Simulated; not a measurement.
All by the program, PBE, independent particles, without spin-orbit coupling, without spin polarisation; meshes and broadenings differ.

Question: Order these by Drude plasma energy along the first axis, lowest first.
A. TiSi2 (Fddd), 14.0 Å³ an atom
B. TaC (Fm-3m), 11.0 Å³ an atom
C. TiAl3 (I4/mmm), 15.6 Å³ an atom
D. TiC (Fm-3m), 10.1 Å³ an atom

Answer: D (3.64 eV), C (4.34 eV), A (5.23 eV), B (8.29 eV).

For reference: TiC, a metal, with a Drude term, main peak of the conductivity above 1 eV at 6.88 eV; TiSi2, a metal, with a Drude term, main peak of the conductivity above 1 eV at 5.12 eV; TaC, a metal, with a Drude term, main peak of the conductivity above 1 eV at 8.86 eV; TiAl3, a metal, with a Drude term, main peak of the conductivity above 1 eV at 4.39 eV.

Wall times in the study that this comes from, which may hold more runs than are used here (PBE, cutoff 420 eV), on shared hosts:

| run | formula | atoms | k-mesh | dense mesh | hardware | wall time |
| --- | --- | --- | --- | --- | --- | --- |
| SCF and bands | TiC | 2 | 9×9×9 | – | 4 threads of Intel Xeon 6975P-C (Granite Rapids) | 0.34 s |
| SCF and optical response | TiC | 2 | 12×12×12 | 18×18×18 | 4 threads of Intel Xeon 6975P-C (Granite Rapids) | 5.2 s |
| SCF and bands | TiSi2 | 6 | 6×6×6 | – | 4 threads of Intel Xeon Platinum 8375C at 2.90GHz (Ice Lake) | 2.4 s |
| SCF and optical response | TiSi2 | 6 | 6×6×6 | 6×6×6 | 4 threads of Intel Xeon Platinum 8375C at 2.90GHz (Ice Lake) | 42 s |
| SCF and bands | TaC | 2 | 9×9×9 | – | 2 threads of Arm Neoverse V2 | 0.78 s |
| SCF and optical response | TaC | 2 | 11×11×11 | 15×15×15 | 2 threads of Arm Neoverse V2 | 18 s |
| SCF and bands | TiAl3 | 4 | 8×8×8 | – | 4 threads of Intel Xeon Platinum 8488C (Sapphire Rapids) | 2.6 s |
| SCF and optical response | TiAl3 | 4 | 11×11×11 | 12×12×12 | 4 threads of Intel Xeon Platinum 8488C (Sapphire Rapids) | 22 s |
